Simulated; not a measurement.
# Angle-resolved view of bilayer T-MnO2, part 3 of 3

Aim: the bands that angle-resolved photoemission would see on bilayer T-MnO2, and the vacuum level.

DFT, LDA+U, plane-wave PAW, default files, scalar-relativistic.

So far, gap on the k-mesh (eV): step 2 (the crystal that the slab is cut from) 1.84.

## (4) Layer-resolved bands, DOS and potential (continued)

A(k,E), top over k along the path and E. Zero: valence-band maximum.

Values in eV⁻¹, 12 rows by 16 columns, each cell a mean:
```
1.7 1.7 1.6 1.6 1.4 0.7 0.2 0.4 0.9 1.2 1.1 1.0 0.9 1.1 1.5 1.7
1.9 2.0 2.3 2.0 1.2 1.6 2.1 1.9 1.5 2.0 2.2 2.1 2.2 1.8 1.9 1.9
2.6 2.2 1.9 2.1 3.0 2.5 1.8 2.2 2.5 1.9 1.8 2.0 2.0 2.4 2.4 2.6
0.1 0.1 0.1 0.1 0.1 0.1 0.1 0.1 0.1 0.4 0.5 0.2 0.1 0.1 0.1 0.1
0.0 0.0 0.1 0.1 0.1 0.1 0.1 0.1 0.1 0.1 0.0 0.0 0.0 0.0 0.0 0.0
0.2 0.7 1.0 1.8 2.2 1.9 2.4 2.1 2.0 2.0 1.1 0.3 0.1 0.1 0.2 0.1
1.7 1.5 1.7 1.0 1.4 2.4 1.9 2.3 2.0 1.4 1.8 2.0 2.0 2.0 1.8 1.7
2.3 2.1 2.0 1.7 1.0 0.2 0.1 0.1 0.5 1.0 1.5 2.3 2.8 2.1 1.8 2.3
2.3 1.8 1.3 1.0 0.5 1.1 1.6 1.5 0.6 0.7 0.8 1.4 1.8 2.5 3.0 2.4
2.4 2.5 2.5 2.5 3.0 2.5 2.1 2.3 2.9 2.9 2.6 2.2 1.9 1.9 1.7 2.2
0.4 0.6 1.2 1.8 1.3 0.4 0.2 0.2 0.9 1.7 2.0 1.6 1.3 1.4 0.9 0.4
1.5 1.5 1.3 1.0 1.5 2.3 2.1 2.3 1.9 1.1 0.3 0.1 0.3 0.1 0.8 1.5
```
Columns: k along the path (Å⁻¹) from 0 to 3.47; rows upwards: E (eV) from -6.80 to 4.88.

A(k,E), middle over k along the path and E. Zero: valence-band maximum.

Ten even steps from '0' (0.0 eV⁻¹) to '9' (4.6 eV⁻¹), each cell a mean:
```
111111111100000111000000011121
000000000000000000000000000000
000000111100100011100000000000
011111122233333222222222211100
222222222211111221111122223322
111111110000000001110000000011
000000000000000000000000000000
000000000000000000000000000000
000000000000000000000000000000
000001223222222222100000000000
012223465457986555542100000000
322233313688579632343333344333
333321024532223544213434433333
554323542100000021245676422255
223332110000000001100123554422
222111100000000000110011256222
123444342222222223433344322441
655444334434344454444443344446
544443322211111222344332211245
000002221000000012222222333100
011211001222222211000011111110
222111111111111111100000000022
```
Columns: k along the path (Å⁻¹) from 0 to 3.47; rows upwards: E (eV) from -6.80 to 4.88.

Peaks of A(k,E) at the labelled points: for each region the eleven nearest the zero at most, each over 6 % of that point's highest, and the highest may be left out; weight and spread sum the levels within three half widths or 0.3 eV, so near peaks share levels. Peaks of the spectral function, the first 40 of 99 rows:

| point | weight on | E (eV) | A (1/eV) | weight near the peak | rms spread of levels (eV) |
| --- | --- | --- | --- | --- | --- |
| K | total | -3.54 | 21.55 | 6 | 0.1 |
| K | total | -2.62 | 13.65 | 4 | 0.111 |
| K | total | -2.4 | 14.13 | 6 | 0.179 |
| K | total | -2.18 | 12.37 | 6 | 0.184 |
| K | total | -1.94 | 13.52 | 4 | 0.118 |
| K | total | -1.18 | 21.4 | 4 | 0.029 |
| K | total | 2.18 | 8.448 | 4 | 0.092 |
| K | total | 2.28 | 14.33 | 4 | 0.092 |
| K | total | 2.42 | 8.537 | 4 | 0.092 |
| K | total | 2.76 | 13.26 | 2 | 0 |
| K | total | 3.36 | 25.12 | 4 | 0.007 |
| K | top | -3.54 | 8.659 | 2.522 | 0.102 |
| K | top | -2.62 | 4.139 | 1.22 | 0.111 |
| K | top | -2.4 | 4.472 | 2.146 | 0.181 |
| K | top | -2.18 | 5.465 | 2.023 | 0.165 |
| K | top | -1.94 | 3.39 | 1.403 | 0.112 |
| K | top | -1.18 | 8.039 | 1.545 | 0.029 |
| K | top | 2.18 | 3.379 | 1.619 | 0.09 |
| K | top | 2.28 | 6.011 | 1.619 | 0.09 |
| K | top | 2.42 | 3.35 | 1.619 | 0.09 |
| K | top | 2.76 | 5.939 | 0.898 | 0 |
| K | top | 3.36 | 11.71 | 1.866 | 0.007 |
| K | middle | -3.54 | 4.482 | 1.053 | 0.089 |
| K | middle | -2.62 | 5.621 | 1.631 | 0.111 |
| K | middle | -2.4 | 5.421 | 1.792 | 0.142 |
| K | middle | -2.18 | 1.539 | 2.054 | 0.213 |
| K | middle | -1.94 | 7.089 | 1.26 | 0.077 |
| K | middle | -1.18 | 5.724 | 0.98 | 0.022 |
| K | middle | 2.16 | 1.842 | 0.844 | 0.098 |
| K | middle | 2.28 | 2.691 | 0.844 | 0.098 |
| K | middle | 2.42 | 1.975 | 0.844 | 0.098 |
| K | middle | 2.76 | 1.711 | 0.255 | 0 |
| K | middle | 3.36 | 2.053 | 0.322 | 0.006 |
| Γ | total | -3.98 | 8.031 | 5 | 0.085 |
| Γ | total | -3.78 | 24.63 | 5 | 0.085 |
| Γ | total | -1.78 | 10.21 | 2 | 0.026 |
| Γ | total | -0.92 | 36.4 | 10 | 0.085 |
| Γ | total | -0.7 | 10.96 | 9 | 0.111 |
| Γ | total | -0.6 | 9.16 | 5 | 0.109 |
| Γ | total | -0.2 | 6.781 | 1 | 0 |

The DOS has structure finer than the step of the table below, so its rows give means over 1 eV, whole bins alone (the curve runs from -20.8 to 7.03 eV). Peaks (eV: height): total -16.9: 9.98, -4.6: 8.33, -0.9: 6.20, 2.8: 8.48; O 2p -4.6: 4.74, -2.4: 4.45, -0.9: 5.23, 2.9: 2.47; Mn 3d -4.6: 3.24, -2.9: 1.48, 3.1: 6.80, 4.6: 3.83; O 2s -16.9: 8.88; Mn 4p* -4.6: 0.0879, -2.5: 0.0867, -1.5: 0.0839, 4.5: 0.0805.

* holds the states left over by the projection beside any projected weight of its own. DOS against E, zero at the valence-band maximum; means over each step; values in states/eV/cell:

| E (eV) | total | O 2p | Mn 3d | O 2s | Mn 4p* | Mn 4s |
| --- | --- | --- | --- | --- | --- | --- |
| -20 | 0 | 0 | 0 | 0 | 0 | 0 |
| -19 | 0.448 | 0.0142 | 0.00609 | 0.282 | 0.00123 | 0.144 |
| -18 | 1.66 | 0.0558 | 0.0391 | 1.25 | 0.0132 | 0.301 |
| -17 | 5.62 | 0.0773 | 0.466 | 4.95 | 0.0334 | 0.0815 |
| -16 | 0.270 | 6.7e-4 | 0.0109 | 0.256 | 0.00142 | 1.6e-4 |
| -15 | 0 | 0 | 0 | 0 | 0 | 0 |
| -14 | 0 | 0 | 0 | 0 | 0 | 0 |
| -13 | 0 | 0 | 0 | 0 | 0 | 0 |
| -12 | 0 | 0 | 0 | 0 | 0 | 0 |
| -11 | 0 | 0 | 0 | 0 | 0 | 0 |
| -10 | 0 | 0 | 0 | 0 | 0 | 0 |
| -9 | 0 | 0 | 0 | 0 | 0 | 0 |
| -8 | 0.0815 | 0.0332 | 0.0446 | 0.00111 | 3.1e-4 | 0.00227 |
| -7 | 1.69 | 0.644 | 0.994 | 0.0232 | 0.0110 | 0.0153 |
| -6 | 2.42 | 1.03 | 1.31 | 0.0366 | 0.0136 | 0.0271 |
| -5 | 5.17 | 2.91 | 2.06 | 0.0684 | 0.0442 | 0.0879 |
| -4 | 6.10 | 3.39 | 2.45 | 0.140 | 0.0553 | 0.0574 |
| -3 | 3.50 | 2.27 | 1.08 | 0.0576 | 0.0397 | 0.0474 |
| -2 | 4.85 | 3.60 | 1.03 | 0.113 | 0.0626 | 0.0488 |
| -1 | 5.33 | 4.41 | 0.784 | 0.0596 | 0.0675 | 0.0102 |
| 0 | 0.865 | 0.740 | 0.107 | 0.00743 | 0.00867 | 0.00168 |
| 1 | 1.0e-4 | 4.2e-5 | 4.9e-5 | 0 | 1.7e-6 | 0 |
| 2 | 2.32 | 1.07 | 1.11 | 0.105 | 0.0301 | 0.00255 |
| 3 | 6.80 | 1.55 | 5.14 | 0.0426 | 0.0438 | 0.0209 |
| 4 | 1.78 | 0.384 | 1.31 | 0.0584 | 0.0211 | 0.00573 |
| 5 | 3.10 | 1.04 | 1.94 | 0.0874 | 0.0333 | 0.00284 |
| 6 | 5.3e-4 | 2.2e-4 | 3.1e-4 | 0 | 1.9e-6 | 0 |

Simulated valence spectra by photon energy, shown to 13 eV, since a deeper line would dwarf them at some energies; the 100 % can be that line's tail at the edge; this run's widths, added to any smearing of the DOS itself: Gaussian 0.15 eV, Lorentzian 0.1 eV plus 0.08 an eV of depth. Table of intensity by binding energy, zero at the valence-band maximum; values in % of the maximum within 13 eV:

| binding energy (eV) | 21.2 eV | 100 eV | 1486.7 eV | 5950 eV |
| --- | --- | --- | --- | --- |
| -1.0 | 2.04 | 1.75 | 1.99 | 2.84 |
| -0.5 | 3.40 | 2.73 | 2.84 | 3.72 |
| 0.0 | 16.6 | 11.5 | 10.0 | 11.0 |
| 0.5 | 70.7 | 46.7 | 36.0 | 32.0 |
| 1.0 | 98.1 | 67.5 | 55.2 | 52.2 |
| 1.5 | 91.1 | 66.6 | 59.6 | 64.9 |
| 2.0 | 76.1 | 60.4 | 58.1 | 69.7 |
| 2.5 | 84.8 | 70.3 | 66.1 | 73.3 |
| 3.0 | 56.6 | 53.0 | 51.4 | 54.7 |
| 3.5 | 61.4 | 62.2 | 62.8 | 66.1 |
| 4.0 | 83.8 | 91.8 | 93.4 | 93.5 |
| 4.5 | 92.5 | 98.9 | 98.5 | 99.0 |
| 5.0 | 66.6 | 71.3 | 70.7 | 71.0 |
| 5.5 | 49.4 | 57.4 | 58.0 | 56.5 |
| 6.0 | 33.9 | 44.0 | 45.6 | 42.4 |
| 6.5 | 26.3 | 36.5 | 38.1 | 33.7 |
| 7.0 | 20.5 | 28.8 | 30.5 | 28.5 |
| 7.5 | 10.9 | 15.1 | 16.8 | 18.2 |
| 8.0 | 4.72 | 6.39 | 8.03 | 10.8 |
| 8.5 | 2.64 | 3.58 | 5.33 | 8.75 |
| 9.0 | 1.79 | 2.48 | 4.42 | 8.44 |
| 9.5 | 1.33 | 1.91 | 4.11 | 8.76 |
| 10.0 | 1.04 | 1.59 | 4.10 | 9.47 |
| 10.5 | 0.837 | 1.40 | 4.30 | 10.5 |
| 11.0 | 0.695 | 1.30 | 4.68 | 12.0 |
| 11.5 | - | 1.26 | 5.27 | 13.9 |
| 12.0 | - | 1.28 | 6.10 | 16.5 |
| 12.5 | - | 1.36 | 7.26 | 20.0 |

Maxima picked by a test of local sharpness, so broad peaks and shoulders can be missing; peaks within 0.45 eV of a curve's cut are left out. Valence peaks, by row:

| photon energy (eV) | binding energy (eV) | height (% of the maximum within 13 eV) | main shell | its share (%) |
| --- | --- | --- | --- | --- |
| 21.2 | 4.446 | 93.21 | O 2p | 76.65 |
| 21.2 | 2.346 | 88.26 | O 2p | 87.28 |
| 21.2 | 1.196 | 97.53 | O 2p | 91.84 |
| 21.2 | 0.8964 | 100 | O 2p | 92.9 |
| 100 | 17 | 27.99 | O 2s | 79.15 |
| 100 | 4.396 | 100 | Mn 3d | 63.09 |
| 100 | 2.396 | 72.26 | O 2p | 53.38 |
| 100 | 1.246 | 68.73 | O 2p | 65 |
| 100 | 0.9464 | 67.72 | O 2p | 67.98 |
| 1487 | 17 | 213.9 | O 2s | 96.07 |
| 1487 | 4.346 | 100 | Mn 3d | 66.36 |
| 1487 | 2.346 | 68.27 | Mn 3d | 49.75 |
| 1487 | 1.446 | 60.07 | Mn 3d | 42.35 |
| 5950 | 17 | 612.2 | O 2s | 96.48 |
| 5950 | 4.396 | 100 | Mn 3d | 37.17 |
| 5950 | 2.296 | 78.13 | O 2s | 38.06 |
| 5950 | 1.546 | 65.3 | O 2s | 42.35 |

From the valence-band maximum. The planar mean, electrostatic potential by z:

| z (Å) | planar mean, electrostatic potential (eV) |
| --- | --- |
| 0 | 8.30 |
| 1 | 8.30 |
| 2 | 8.30 |
| 3 | 8.30 |
| 4 | 8.30 |
| 5 | 8.30 |
| 6 | 8.25 |
| 7 | 6.26 |
| 8 | -10.6 |
| 9 | -13.5 |
| 10 | 0.553 |
| 11 | 7.07 |
| 12 | -8.57 |
| 13 | -14.3 |
| 14 | -2.85 |
| 15 | 8.01 |
| 16 | 8.29 |
| 17 | 8.30 |
| 18 | 8.30 |
| 19 | 8.30 |
| 20 | 8.30 |
| 21 | 8.30 |

The intensity has structure finer than the step of the table below, so its rows give means over 1 eV, whole bins alone (the curve runs from -20.8 to 1.43 eV). Peaks (eV: height): O K -4.5: 77.7, -1.0: 99.6; O K, E along x -4.5: 94.1, -2.4: 90.2; O K, E along y -4.5: 94.1, -2.4: 90.2; O K, E along z -0.7: 155; Mn L-alpha -4.4: 99.9.

Shapes are the site's partial DOS without matrix elements, which overweights lines from ligand s bands. Table of intensity by emission energy less the core level's binding energy, zero at the valence-band maximum; means over each step; values in % of the unpolarised maximum:

| emission energy less the core level's binding energy (eV) | O K | O K, E along x | O K, E along y | O K, E along z | Mn L-alpha |
| --- | --- | --- | --- | --- | --- |
| -20 | 0.277 | 0.171 | 0.171 | 0.489 | 0.920 |
| -19 | 0.559 | 0.270 | 0.270 | 1.14 | 1.81 |
| -18 | 1.000 | 0.467 | 0.467 | 2.07 | 4.32 |
| -17 | 1.08 | 0.515 | 0.515 | 2.20 | 7.58 |
| -16 | 0.579 | 0.348 | 0.348 | 1.04 | 4.34 |
| -15 | 0.379 | 0.310 | 0.310 | 0.517 | 1.87 |
| -14 | 0.362 | 0.345 | 0.345 | 0.397 | 1.22 |
| -13 | 0.409 | 0.418 | 0.418 | 0.389 | 1.10 |
| -12 | 0.504 | 0.536 | 0.536 | 0.441 | 1.20 |
| -11 | 0.669 | 0.726 | 0.726 | 0.553 | 1.52 |
| -10 | 0.968 | 1.07 | 1.07 | 0.771 | 2.22 |
| -9 | 1.64 | 1.82 | 1.82 | 1.27 | 3.94 |
| -8 | 4.34 | 4.89 | 4.89 | 3.26 | 11.1 |
| -7 | 14.2 | 15.5 | 15.5 | 11.6 | 35.5 |
| -6 | 27.3 | 31.2 | 31.2 | 19.4 | 55.2 |
| -5 | 58.5 | 69.3 | 69.3 | 36.8 | 79.6 |
| -4 | 69.5 | 83.2 | 83.2 | 42.0 | 88.7 |
| -3 | 58.6 | 64.8 | 64.8 | 46.1 | 54.5 |
| -2 | 80.1 | 76.4 | 76.4 | 87.4 | 45.4 |
| -1 | 93.7 | 66.8 | 66.8 | 147 | 33.4 |
| 0 | 24.4 | 12.8 | 12.8 | 47.5 | 9.73 |

Window up to 7.0 eV. Shell moments, by row:

| element | shell | occupied states an atom | centre of occupied part (eV) | rms width of occupied part (eV) | centre up to the window's top (eV) | rms width up to the window's top (eV) |
| --- | --- | --- | --- | --- | --- | --- |
| O | 2s | 1.81 | -16.23 | 3.576 | -15.46 | 5.18 |
| O | 2p | 4.795 | -3.128 | 2.198 | -2.002 | 3.192 |
| Mn | 4s | 0.412 | -13.02 | 6.833 | -12.41 | 7.378 |
| Mn | 4p* | 0.176 | -5.007 | 5.2 | -2.753 | 5.834 |
| Mn | 3d | 5.19 | -4.84 | 3.277 | -0.8907 | 4.796 |

Shapes are the site's partial DOS without matrix elements, which overweights lines from ligand s bands. Emission peaks, by row:

| line | energy (eV) | height (%) |
| --- | --- | --- |
| O K | -4.446 | 77.89 |
| O K | -2.346 | 83.78 |
| O K | -0.8964 | 100 |
| O K, E along x | -4.446 | 94.3 |
| O K, E along x | -2.396 | 90.47 |
| O K, E along x | -0.9464 | 75.65 |
| O K, E along y | -4.446 | 94.3 |
| O K, E along y | -2.396 | 90.47 |
| O K, E along y | -0.9464 | 75.65 |
| O K, E along z | -4.496 | 45.1 |
| O K, E along z | -0.6964 | 155.1 |
| Mn L-alpha | -16.95 | 8.161 |
| Mn L-alpha | -4.346 | 100 |
| Mn L-alpha | -2.546 | 53.47 |

Broadened DOS, unweighted empty DOS against E, zero at the valence-band maximum; read off at these points:

| E (eV) | broadened DOS, unweighted empty DOS (states/eV/cell) |
| --- | --- |
| -0.97 | 0 |
| -0.77 | 0 |
| -0.57 | 0 |
| -0.37 | 0 |
| -0.17 | 0 |
| 0.03 | 0 |
| 0.23 | 0 |
| 0.43 | 0 |
| 0.63 | 0 |
| 0.83 | 2.4e-5 |
| 1.03 | 7.2e-4 |
| 1.23 | 0.0108 |
| 1.43 | 0.0837 |
| 1.63 | 0.373 |
| 1.83 | 1.11 |
| 2.03 | 2.41 |
| 2.23 | 3.88 |
| 2.43 | 5.12 |
| 2.63 | 6.36 |
| 2.83 | 7.38 |
| 2.93 | 7.57 |
| 3.03 | 7.45 |
| 3.23 | 6.34 |
| 3.43 | 4.52 |
| 3.63 | 2.74 |
| 3.83 | 1.55 |
| 4.03 | 1.18 |
| 4.23 | 1.92 |
| 4.43 | 3.47 |
| 4.63 | 4.49 |
| 4.73 | 4.50 |
| 4.83 | 4.22 |
| 5.03 | 3.09 |
| 5.23 | 1.64 |
| 5.43 | 0.551 |
| 5.63 | 0.106 |
| 5.83 | 0.0111 |
| 6.03 | 6.1e-4 |
| 6.23 | 1.7e-5 |
| 6.43 | 0 |

Recipe: projected DOS times atomic cross section and asymmetry factor (unpolarised light, 54.7° from the beam), occupied states only, Fermi edge at 300 K, a Lorentzian width of 0.1 eV growing by 0.08 eV per eV of binding energy, and a resolution of 0.15 eV. Each atom is damped by exp[−depth/(λ cos θ)], θ = 0° from the normal, λ from the universal curve. Curves are cut 10 eV under the photon energy, above any shell that the free atom's threshold puts out of reach, or at the lower edge of the window: 11.2 eV at 21.2 eV, 20.8 eV at 100 eV, 20.8 eV at 1486.7 eV and 20.8 eV at 5950 eV. A star in tables and legends marks shells that hold the states left over by the projection (0.6 % of the filled ones), a stand-in for orbitals that the files don't project on. Matrix elements of the solid and inelastic losses aren't modelled, nor non-dipole terms, which matter above 3 keV.

How the area divides among the shells (%):

| shell | 21.2 eV | 100 eV | 1486.7 eV | 5950 eV |
| --- | --- | --- | --- | --- |
| O 2s | 0.0 | 12.8 | 60.2 | 81.6 |
| O 2p | 81.9 | 37.5 | 10.9 | 3.8 |
| Mn 4s | 0.0 | 0.1 | 2.2 | 7.4 |
| Mn 3d | 18.0 | 49.6 | 26.5 | 7.0 |

Regions along c: top from 12.2 to 17.8 Å, middle from 9.2 to 12.2 Å. The top region's edge passes close to a layer, so the weights are only a guide.

States with weight above 0.08 nearest the zero at K of the zone, within the window kept, -7.1 to 4.9 eV (levels that the program groups as degenerate share a row):

| E (eV) | weight, total | weight, top | weight, middle | spin |
| --- | --- | --- | --- | --- |
| -2.39 | 2.00 | 0.62 | 0.79 | up |
| -2.20 | 1.00 | 0.47 | 0.07 | down |
| -2.15 | 1.00 | 0.46 | 0.09 | down |
| -1.94 | 2.00 | 0.48 | 1.10 | down |
| -1.24 | 1.00 | 0.45 | 0.11 | up |
| -1.18 | 1.00 | 0.45 | 0.12 | up |
| -1.17 | 2.00 | 0.65 | 0.75 | up |
| 2.17 | 1.00 | 0.39 | 0.23 | up |
| 2.29 | 2.00 | 0.85 | 0.36 | up |
| 2.43 | 1.00 | 0.38 | 0.25 | up |

States with weight above 0.08 nearest the zero at Γ of the zone, within the window kept, -7.1 to 4.9 eV (levels that the program groups as degenerate share a row):

| E (eV) | weight, total | weight, top | weight, middle | spin |
| --- | --- | --- | --- | --- |
| -1.81 | 1.00 | 0.30 | 0.42 | up |
| -1.76 | 1.00 | 0.38 | 0.27 | down |
| -1.00 | 2.00 | 0.59 | 0.86 | down |
| -0.93 | 2.00 | 0.58 | 0.87 | down |
| -0.92 | 2.00 | 0.58 | 0.88 | up |
| -0.88 | 1.00 | 0.45 | 0.11 | up |
| -0.84 | 2.00 | 0.58 | 0.87 | up |
| -0.70 | 1.00 | 0.31 | 0.42 | down |
| -0.59 | 1.00 | 0.43 | 0.16 | up |
| -0.20 | 1.00 | 0.24 | 0.55 | up |

The largest force component on a free atom is 0.061 eV/Å. The relaxation held a dispersion term that this run leaves out, so the two needn't agree; the term doesn't enter the levels.

## (5) Summary of results

| Property | Result |
| --- | --- |
| ionisation potential | 8.30 eV |
| electron affinity (Kohn–Sham) | 6.55 eV |

**Reading.** The valence top of bilayer T-MnO2 lies 8.30 eV below the vacuum and the lowest empty level 6.55 eV. At 21.2 eV the valence spectrum has its highest listed peaks within 10.8 eV at 0.9 eV (O 2p), 1.2 eV (O 2p), 2.3 eV (O 2p) and 4.4 eV (O 2p). At 1486.7 eV the valence spectrum has its highest listed peaks within 13 eV at 1.4 eV (mixed, Mn 3d leading), 2.3 eV (mixed, Mn 3d leading) and 4.3 eV (Mn 3d), and the deeper O 2s line at 17.0 eV is higher still. The shell named is the one with most of the intensity, cross sections included, not always the one with most states there. In the main run, from 1486.7 eV towards hard X-rays the O 2s share grows by 21 points, as its cross section falls more slowly with photon energy than those of the shells it gains on. The state is magnetic, reached from one typed start. The structure comes from a computed Materials Project entry, not from a measurement. The in-plane lattice is the parent's, not this functional's own, and band edges are sensitive to such strain. Where the k-mesh misses a band edge that the path finds, ionisation potential and affinity are moved to the path's edges (step: bands). The metal moments are parallel here, while many such compounds order antiferromagnetically, which changes gaps and band edges. The affinity uses the Kohn–Sham gap, which is too small, so the true affinity is lower and the true ionisation potential usually higher.

Wall times of the underlying runs (MnO2, cutoff 420 eV), all on 4 threads of Arm Neoverse V1, shared host:

| run | level | atoms | k-mesh | dense mesh | wall time |
| --- | --- | --- | --- | --- | --- |
| SCF, fields at the nuclei and DOS | LDA+U, spin-polarised | 3 | 12×12×12 | 16×16×16 | 17 s |
| relaxation of atoms | LDA+U+D3(BJ), spin-polarised | 6 | 12×12×1 | – | 32 s |
| SCF, states at listed k-points, fields at the nuclei and DOS | LDA+U, spin-polarised | 6 | 12×12×1 | – | 19 s |

[Logs are printed without paths, hosts, clocks, repeated set-up lines and the standing remarks that a program may print on its own settings, such as how far it seeks lower states.]

[Hosts, paths, dates, database ids (printed as entryN), source tags and the programs' standing remarks are cut or masked in the printed files.]

[Maps of the electrostatic potential energy from the program leave out the sawtooth potential of an applied field or a dipole correction, so their vacuum need not be flat; work functions include it.]
